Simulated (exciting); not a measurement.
Consider LaF3, space group Fm-3m.

```xyz
4
Lattice="0.0000 2.9316 2.9316 2.9316 0.0000 2.9316 2.9316 2.9316 0.0000" Properties=species:S:1:pos:R:3 pbc="T T T"
La    0.0000    0.0000    0.0000
F     4.3975    4.3975    4.3975
F     1.4658    1.4658    1.4658
F     2.9316    2.9316    2.9316
```

Absorber: atom 4, with 8 F at 2.54 Å and 6 La at 2.93 Å (cube and octahedron, as in bcc, site symmetry m-3m). Method: exciting, all-electron LAPW+lo, LDA, exchange and screened direct term (singlet BSE), 4×4×4 shifted k points, 32 conduction bands, |G+q| up to 3 bohr⁻¹, full RPA screening with nempty = 54, Lorentzian half width 0.45 eV.

**Question.** What does the F K spectrum look like, and is there a bound core exciton?

Bound core exciton? Yes on this mesh: the first bright state (over 5 % of the brightest) lies at -1.15 eV from the Kohn–Sham onset; weaker or dark states reach down to -1.24 eV. Maxima (height): -1.1 eV (0.40), 0.9 eV (1.26), 7.5 eV (0.36), 9.5 eV (0.55), 11.0 eV (0.65) and 16.5 eV (0.34).

Energy from the Kohn–Sham onset, core level to the lowest empty state found on the meshes used; Im ε in relative units:

```
E (eV)  Im ε
  -4.0  0.02
  -3.5  0.03
  -3.0  0.04
  -2.5  0.06
  -2.0  0.11
  -1.5  0.25
  -1.0  0.39
  -0.5  0.29
   0.0  0.34
   0.5  0.76
   1.0  1.20
   1.5  0.63
   2.0  0.36
   2.5  0.22
   3.0  0.15
   3.5  0.13
   4.0  0.11
   4.5  0.12
   5.0  0.16
   5.5  0.20
   6.0  0.25
   6.5  0.28
   7.0  0.31
   7.5  0.36
   8.0  0.33
   8.5  0.29
   9.0  0.40
   9.5  0.55
  10.0  0.51
  10.5  0.53
  11.0  0.64
  11.5  0.52
  12.0  0.36
  12.5  0.29
  13.0  0.23
  13.5  0.17
  14.0  0.17
  14.5  0.21
  15.0  0.22
  15.5  0.23
  16.0  0.30
  16.5  0.34
  17.0  0.29
  17.5  0.22
  18.0  0.19
  18.5  0.17
  19.0  0.13
  19.5  0.09
  20.0  0.08
  20.5  0.08
  21.0  0.07
  21.5  0.08
  22.0  0.09
  22.5  0.10
  23.0  0.10
  23.5  0.10
  24.0  0.11
  24.5  0.11
  25.0  0.10
```

A mesh of 64 points doesn't converge binding energies, and fine structure above the first lines is partly noise of the mesh. The kernel cutoff is low for a compact core orbital, so the effect of exchange is a lower bound. The zero comes from the unshifted 4×4×4 ground-state mesh; it is exact only where the band minimum lies on that mesh. The Kohn–Sham onset, 651 eV, is no photon energy: the scale needs a rigid shift. Bands and screening come from semilocal DFT, whose small gap overscreens. Vibrations and energy-dependent lifetimes are left out. The structure is a Materials Project entry, computed there, and may be a hypothetical form.

Measured cost of this study's runs, whether or not they are used above (exciting, LDA, LAPW, LaF3, 4 atoms, k-mesh 4×4×4), all on 2 MPI ranks of Intel Xeon at 2.50GHz (Skylake/Cascade Lake), shared host:

| run | empty bands | runs | wall time |
| --- | --- | --- | --- |
| SCF | – | 2 | 52 to 57 s each |
| core-level BSE | 32 | 1 | 48 min |

Each time is that of one step. Some steps read the files of earlier runs, which need not all be listed here.

[Banner, clock and machine lines of the logs are left out without a mark of their own.]

[Logs are printed without paths, hosts, clocks, repeated set-up lines and the standing remarks that a program may print on its own settings, such as how far it seeks lower states.]

[Hosts, paths, dates, database ids (printed as entryN), source tags and the programs' standing remarks are cut or masked in the printed files.]
